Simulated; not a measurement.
# Te3As2 (Kalgoorlieite): band gap by G0W0 on LDA

Aim: the quasiparticle gap of Te3As2 (Kalgoorlieite), starting from LDA.

Method: LDA, then G0W0 on it, plane waves, PAW.

**The experiments to reproduce.**

- Gap 0.46 eV: band gap, earlier experiment; bulk crystal (quoted in “Nonlinear optical properties of arsenic telluride and its use in ultrafast fiber lasers”, 2020, pmc:7498598).

Most raw output is cut from this account.

### 1. Starting point

Symmetry: C2/m, No. 12, monoclinic system. The conventional cell has a = 14.357 Å, b = 4.020 Å, c = 9.899 Å, α = 90.00°, β = 95.11°, γ = 90.00°. Te has 3 As at 2.74 to 2.99 Å nearest. Te has 3 As at 2.65 to 2.95 Å nearest. Nearest to Te lie 3 As at 2.76 to 2.82 Å. Nearest to As lie 6 Te at 2.76 to 2.99 Å. Nearest to As lie 3 Te at 2.65 to 2.74 Å. Farther neighbours and most contacts between anions are not listed.

The cell and positions come from the Crystallography Open Database and are kept as given unless a step says otherwise. Spin-orbit coupling is left out unless a step names it. The default PAW set here is soft_2. Its files were made with PBE.

### 2. Bands along the symmetry lines

The cheap functional maps the bands first; the places of the edges decide which points the dearer methods must see.

This step: DFT, LDA, plane waves, PAW.

input.yaml reads:

```yaml
crystal:
  lattice:
    - [7.17865, -2.00995, 0.0]
    - [7.17865, 2.00995, 0.0]
    - [-0.8811692412, 0.0, 9.859702925]
  atoms:
    - { symbol: Te, position: [0.0289, 0.0289, 0.2868] }
    - { symbol: Te, position: [0.9711, 0.9711, 0.7132] }
    - { symbol: Te, position: [0.7777, 0.7777, 0.339] }
    - { symbol: Te, position: [0.2223, 0.2223, 0.661] }
    - { symbol: Te, position: [0.3744, 0.3744, 0.0355] }
    - { symbol: Te, position: [0.6256, 0.6256, 0.9645] }
    - { symbol: As, position: [0.2026, 0.2026, 0.1408] }
    - { symbol: As, position: [0.7974, 0.7974, 0.8592] }
    - { symbol: As, position: [0.6133, 0.6133, 0.4406] }
    - { symbol: As, position: [0.3867, 0.3867, 0.5594] }
kpoints:
  mp_grid: { grid: [6, 6, 2] }
  band_path:
    path:
      - [[0.0, 0.0, 0.0], [-0.26975513, 0.26975513, 0.0]]
      - [[-0.73024487, -0.26975513, 0.0], [-0.5, -0.5, 0.0], [0.0, 0.0, 0.0], [-0.5, -0.5, 0.5], [-0.73279539, -0.26720461, 0.5]]
      - [[-0.26720461, 0.26720461, 0.5], [0.0, 0.0, 0.5], [0.0, 0.0, 0.0]]
      - [[-0.5, 0.0, 0.5], [0.0, 0.0, 0.0], [-0.5, 0.0, 0.0]]
    npoints: 10
hamiltonian:
  xc: lda
scf:
  occupations: { method: fermi_dirac, width: 0.02 }
  n_extra_bands: 7
output:
  eigenvalues: true
  write_density: true
  write_potential: true
  elf: true
  volumetric_format: npy
```

Run with:

```sh
> dft run input.yaml --threads 3 --pin off --max-ram 92160MiB --backend cuda --events-out ev --progress --plain --runs-dir out --devices 1 --max-vram 13GiB
```

It took 21 s on 1 × NVIDIA H100 80GB HBM3 (shared by 6 runs) with 3 threads of AMD EPYC 7R13 (Zen 3), shared host; peak memory 1.2 GiB.

Numbers from this step:

| Property | Result |
| --- | --- |
| filled bands | 78 |
| gap | 0.3758 eV |
| valence top at | k = (-0.592, -0.408, 0.000) |
| conduction bottom at | M_2 |
| least direct gap | 0.4246 eV |

The gap is indirect, with the least direct gap 0.05 eV higher.

Electronic bands along the path, in eV, zero at the top of the highest nominally filled band:

| point | band 75 | band 76 | band 77 | band 78 | band 79 | band 80 | band 81 | band 82 |
| --- | --- | --- | --- | --- | --- | --- | --- | --- |
| Γ | -0.65 | -0.61 | -0.44 | -0.44 | 1.04 | 1.30 | 1.59 | 1.80 |
| halfway | -0.63 | -0.42 | -0.39 | -0.34 | 1.02 | 1.20 | 1.44 | 1.60 |
| C | -1.44 | -1.21 | -1.09 | -0.32 | 0.68 | 1.53 | 1.77 | 2.04 |
| jump to C2 | -1.44 | -1.21 | -1.09 | -0.32 | 0.68 | 1.53 | 1.77 | 2.04 |
| halfway | -0.94 | -0.91 | -0.71 | -0.21 | 0.64 | 1.25 | 1.32 | 1.72 |
| Y2 | -0.92 | -0.91 | -0.67 | -0.53 | 0.42 | 0.71 | 1.61 | 1.65 |
| halfway | -0.84 | -0.74 | -0.42 | -0.17 | 0.60 | 1.34 | 1.49 | 1.57 |
| Γ | -0.65 | -0.61 | -0.44 | -0.44 | 1.04 | 1.30 | 1.59 | 1.80 |
| halfway | -0.66 | -0.51 | -0.49 | -0.46 | 0.65 | 0.90 | 0.94 | 1.22 |
| M2 | -0.60 | -0.34 | -0.25 | -0.15 | 0.38 | 0.46 | 0.91 | 1.48 |
| halfway | -1.15 | -1.10 | -0.63 | -0.55 | 1.08 | 1.34 | 1.88 | 1.90 |
| D | -1.18 | -0.99 | -0.65 | -0.64 | 1.00 | 1.00 | 1.36 | 1.66 |
| jump to D2 | -1.18 | -0.99 | -0.65 | -0.64 | 1.00 | 1.00 | 1.36 | 1.66 |
| halfway | -0.60 | -0.56 | -0.33 | -0.25 | 1.02 | 1.39 | 1.81 | 1.94 |
| A | -0.54 | -0.35 | -0.23 | -0.19 | 0.73 | 0.81 | 1.17 | 1.32 |
| halfway | -0.65 | -0.33 | -0.32 | -0.06 | 0.49 | 1.28 | 1.31 | 1.58 |
| Γ | -0.65 | -0.61 | -0.44 | -0.44 | 1.04 | 1.30 | 1.59 | 1.80 |
| jump to L2 | -1.21 | -0.84 | -0.82 | -0.38 | 0.84 | 0.89 | 1.37 | 1.75 |
| halfway | -0.86 | -0.59 | -0.54 | -0.38 | 1.12 | 1.43 | 1.61 | 1.67 |
| Γ | -0.65 | -0.61 | -0.44 | -0.44 | 1.04 | 1.30 | 1.59 | 1.80 |
| halfway | -0.82 | -0.62 | -0.45 | -0.26 | 1.05 | 1.33 | 1.34 | 1.53 |
| V2 | -1.24 | -1.17 | -0.81 | -0.80 | 0.97 | 1.45 | 1.48 | 2.02 |

ELF in the ac plane of the conventional cell at fractional y = 0.000, with atoms of Te and As within 0.2 Å of it. It is the smooth field of the valence electrons, not physical close to the nuclei.

Ten even steps from '0' (0.01) to '9' (0.78), each cell a mean:
```
00001111111455434674157620025655555320000
00000000000256667752158630136777777531000
32000000000123555410148865567776446742244
76310000121111111000025887765675446754688
77630024666421000000001456432467678767776
47851257766652000000000011101257776567522
26852466434554222211000000000123432465200
37842564101456555432100000000111101355200
78722664001478766653100000000000000255545
87412676434688743575200244321000000135567
42001477766677634686214899852100000012344
00000135654357766896127999875212332100011
22110001111126899983148864576556776310001
66542100000013578741147743478765677630135
76555310000001122100135655688642146741378
42355410000000000000024566677520025642687
00046521111100000000012334445530036633785
00156545554210000000001111125655566523774
44577678887421123210000000013567775202686
77876686557644577641000000001234431001378
77644674447767777885100123321100000000135
22112575467876434687202466654200000000001
00001467776764100477215776556420001100000
00001234444564101576237742135532222110000
```
Columns run along a (14.4 Å), rows up along c (9.9 Å), edges of the conventional cell, whose origin can differ from the input's. Atoms in or near the plane, at fractional coordinates: Te at (0.03, 0.29), Te at (0.97, 0.71), Te at (0.78, 0.34), Te at (0.22, 0.66), Te at (0.37, 0.04), Te at (0.63, 0.96), As at (0.20, 0.14), As at (0.80, 0.86), As at (0.61, 0.44), As at (0.39, 0.56).

Electrostatic potential energy in the ac plane of the conventional cell at fractional y = 0.000, with atoms of Te and As within 0.2 Å of it. With pseudopotentials it is smooth inside the atoms' cores, unlike the true potential.

Ten even steps from '0' (-9 eV) to '9' (38 eV), each cell a mean:
```
44444444444420131034442069940233223344444
44444444444432111344442049820320000234444
44444444444444434444443100002301661034444
34444444444444444444444322233302871134433
02344444333444444444444444444310210233100
20344442101234444444444444444432112331056
60244420242024444444444444444444444420599
30344302998013333334444444444444444420399
02444302997012100023444444444444444431000
34444320230021045103444444444444444443222
44444432112330288203444432334444444444444
44444444434431033013443200013444444444444
44444444444443101234442046302333334444444
43344444444444433444431069402310002344444
10023444444444444444442012012105730244443
24202344444444444444443211132049970244420
99811344444444444444444433443028830244311
99701343333444444444444444443100002344301
12003320001344444444444444444332234444420
11233302530234433444444444444444444444432
44444205960133101234444444444444444444444
44444202410220142024444433334444444444444
44444320012310799203444310002344444444444
44444433334311898113443016610344444444444
```
Columns run along a (14.4 Å; values clipped at the 3rd and 97th percentile), rows up along c (9.9 Å), edges of the conventional cell, whose origin can differ from the input's. Atoms in or near the plane, at fractional coordinates: Te at (0.03, 0.29), Te at (0.97, 0.71), Te at (0.78, 0.34), Te at (0.22, 0.66), Te at (0.37, 0.04), Te at (0.63, 0.96), As at (0.20, 0.14), As at (0.80, 0.86), As at (0.61, 0.44), As at (0.39, 0.56).

### 3. One-shot GW

Now the one-shot GW correction: screening in the RPA, then the self-energy of the levels asked for.

This step: G0W0 on LDA, plane waves, PAW.

input.yaml, the sections that differ from step 2:

```yaml
kpoints:
  mp_grid: { grid: [4, 4, 2] }
scf:
  occupations: { method: fixed }
gw:
  n_empty_bands: 1070
  ecut_chi: 140.0
  qp_bands: [v3, c3]
  qp_kpoints: band_edges
  screening: { model: contour_deformation }
# crystal, hamiltonian: as in step 2
# output: removed
```

It took 5 min on 1 × NVIDIA H100 80GB HBM3 (shared by 6 runs) with 3 threads; peak memory 5.5 GiB; 8.4 min of CPU time.

Numbers from this step:

```
bands summed                                 : 1148
RPA ε∞ on this mesh (eigenvalues)            : 28.47, 63.86, 75.35
plane waves in the screening matrix          : 1059
q-points in the mesh                         : 32
G0W0 gap on the mesh                         : 0.6687 eV
k of the valence top                         : 0.25, 0.25, -0.5
k of the conduction bottom                   : -0.5, -0.5, -0.5
starting gap on the mesh                     : 0.4820 eV
Z at the valence top                         : 0.7422
Z at the conduction bottom                   : 0.7446
least direct G0W0 gap on the computed points : 0.7359 eV
```

The gap on the mesh goes from 0.48 eV to 0.67 eV, a correction of +0.19 eV. Between the two edge states, bare exchange in place of the xc potential would open the gap by 3.43 eV, and correlation takes back 3.24 eV. The start differs from the 0.38 eV found before because this mesh misses an edge.

Limits: finite bands, cutoff and mesh; mesh may overstate the screening; no spin-orbit coupling; coarse k mesh. v1 is the top filled band, c1 the lowest empty one. The levels before and after the correction (eV, zero at the valence-band top of each column):

|  | conduction bottom | valence top |
| --- | --- | --- |
| Kohn-Sham | 0.48 | 0.00 |
| G0W0 | 0.67 | 0.00 |

|  | level | occupation | energy (eV) |
| --- | --- | --- | --- |
| Kohn-Sham | (0.25 0.25 -0.5) v3 | 2 | -0.431 |
| Kohn-Sham | (0.25 0.25 -0.5) v2 | 2 | -0.104 |
| Kohn-Sham | (0.25 0.25 -0.5) v1 | 2 | 0.000 |
| Kohn-Sham | (0.25 0.25 -0.5) c1 | 0 | 0.608 |
| Kohn-Sham | (0.25 0.25 -0.5) c2 | 0 | 0.802 |
| Kohn-Sham | (0.25 0.25 -0.5) c3 | 0 | 1.125 |
| Kohn-Sham | (-0.5 -0.5 -0.5) v3 | 2 | -0.237 |
| Kohn-Sham | (-0.5 -0.5 -0.5) v2 | 2 | -0.140 |
| Kohn-Sham | (-0.5 -0.5 -0.5) v1 | 2 | -0.050 |
| Kohn-Sham | (-0.5 -0.5 -0.5) c1 | 0 | 0.482 |
| Kohn-Sham | (-0.5 -0.5 -0.5) c2 | 0 | 0.569 |
| Kohn-Sham | (-0.5 -0.5 -0.5) c3 | 0 | 1.021 |
| G0W0 | (0.25 0.25 -0.5) v3 | 2 | -0.531 |
| G0W0 | (0.25 0.25 -0.5) v2 | 2 | -0.220 |
| G0W0 | (0.25 0.25 -0.5) v1 | 2 | 0.000 |
| G0W0 | (0.25 0.25 -0.5) c1 | 0 | 0.799 |
| G0W0 | (0.25 0.25 -0.5) c2 | 0 | 0.963 |
| G0W0 | (0.25 0.25 -0.5) c3 | 0 | 1.263 |
| G0W0 | (-0.5 -0.5 -0.5) v3 | 2 | -0.285 |
| G0W0 | (-0.5 -0.5 -0.5) v2 | 2 | -0.256 |
| G0W0 | (-0.5 -0.5 -0.5) v1 | 2 | -0.067 |
| G0W0 | (-0.5 -0.5 -0.5) c1 | 0 | 0.669 |
| G0W0 | (-0.5 -0.5 -0.5) c2 | 0 | 0.760 |
| G0W0 | (-0.5 -0.5 -0.5) c3 | 0 | 1.157 |

How the two edges are built up, in eV (the quasiparticle level is the starting level plus Σx plus Σc less Vxc):

| run | edge | start | Σx | Σc | Vxc | Z | QP |
| --- | --- | --- | --- | --- | --- | --- | --- |
| G0W0 | valence top | 8.86 | -14.88 | 0.04 | -14.80 | 0.74 | 8.82 |
| G0W0 | conduction bottom | 9.35 | -10.77 | -3.21 | -14.12 | 0.74 | 9.49 |

The mesh misses an edge: the LDA gap is 0.48 eV on it and 0.38 eV over path and its own mesh together. Taking the shift of +0.19 eV as rigid gives 0.56 eV for the zone.

### 4. What spin-orbit coupling does to the gap

The many-body steps leave out spin-orbit coupling, so its effect is taken from a two-component run, with twice the bands.

This step: DFT, LDA with spin-orbit coupling, plane waves, PAW.

input.yaml, the sections that differ from step 3:

```yaml
kpoints:
  mp_grid: { grid: [6, 6, 2] }
  band_path:
    path:
      - [0.0, 0.0, 0.0]
      - [-0.26975513, 0.26975513, 0.0]
      - [-0.73024487, -0.26975513, 0.0]
      - [-0.5, -0.5, 0.0]
      - [-0.5, -0.5, 0.5]
      - [-0.73279539, -0.26720461, 0.5]
      - [-0.26720461, 0.26720461, 0.5]
      - [0.0, 0.0, 0.5]
      - [-0.592097948, -0.407902052, 0.0]
      - [0.0, 0.0, 0.3]
    npoints: 1
scf:
  occupations: { method: fermi_dirac, width: 0.02 }
  n_extra_bands: 14
magnetization:
  noncollinear: true
  spin_orbit: true
output:
  eigenvalues: true
  write_density: true
  write_potential: true
  elf: true
  volumetric_format: npy
# crystal, hamiltonian: as in step 3
# gw: removed
```

Wall time 18 s (1 × NVIDIA H100 80GB HBM3 (shared by 6 runs) with 3 threads); peak memory 2.1 GiB.

Numbers from this step:

```
gap                  : 0.1849 eV
valence top at       : k = (0.000, 0.000, 0.300)
conduction bottom at : M_2
least direct gap     : 0.2623 eV
```

The gap stands −0.19 eV against LDA, and the valence top moves to (0.000, 0.000, 0.300).

With spin-orbit coupling the LDA gap goes from 0.376 eV to 0.185 eV, a change of −0.191 eV, read at the same corners and edge points and on the mesh. Added to the G0W0 gap, 0.563 eV (0.669 eV on the mesh, less 0.106 eV for edges off it), it gives 0.372 eV.

### 5. Outcome

| Item | Value |
| --- | --- |
| LDA gap | 0.38 eV, indirect (only 49 meV under the direct gap) |
| G0W0 gap on the mesh | 0.67 eV, from k = (0.250, 0.250, -0.500) to k = (-0.500, -0.500, -0.500) |
| G0W0 gap over the zone (rigid shift) | 0.56 eV |
| with the spin-orbit change | 0.37 eV |
| GW settings | 4×4×2 mesh, 1070 empty bands, screening to 140 eV |
| known limits | not at the basis limit; mesh may overstate the screening; coarse k mesh |

What this shows: G0W0 changes the gap by +0.19 eV, from 0.48 eV to 0.67 eV on the mesh: the valence edge shifts by −0.04 eV and the conduction edge by +0.15 eV on the run's own scale. Z is 0.74 and 0.74 at the edges, as usual for well-defined quasiparticles. The GW step took 5 min, about 14 times the 21 s of the LDA step. Bands and cutoff are finite, so the gap is not at the basis limit. The miss can reach some tenths of an eV and take either sign; the mesh is an error of its own. Against experiment, by G0W0@LDA with the spin-orbit change: the gap of 0.37 eV lies −0.09 eV from the measured 0.46 eV (kind not stated, quoted 2020). The calculation has static nuclei and no excitons; a measured gap holds zero-point and thermal motion, which mostly lowers it. The coupling also moves a band edge to another k point, so its change of the gap does not carry over to G0W0 exactly. The 4×4×2 mesh is coarse for this cell (its supercell is 20 Å along the shortest edge). The RPA ε∞ on it, from the LDA start, is 28.47, 63.86 and 75.35; such meshes misread the long-range screening, most where the gap is narrow. The RPA ε∞ on this mesh reaches over 25; with a narrow direct gap a coarse mesh can overstate it, and the correction is then too small.

[Paths, hosts, dates, memory and timing lines, banners, echoed tables and standing remarks are left out of the program output.]

[Logs are printed without paths, hosts, clocks, repeated set-up lines and the standing remarks that a program may print on its own settings, such as how far it seeks lower states.]

[Runs of the session that timed out or met a known fault of the program may be left out.]

[Cells called generated may have been cut or substituted from an entry of the Crystallography Open Database or the Materials Project.]

[Hosts, paths, dates, database ids (printed as entryN), source tags and the programs' standing remarks are cut or masked in the printed files.]
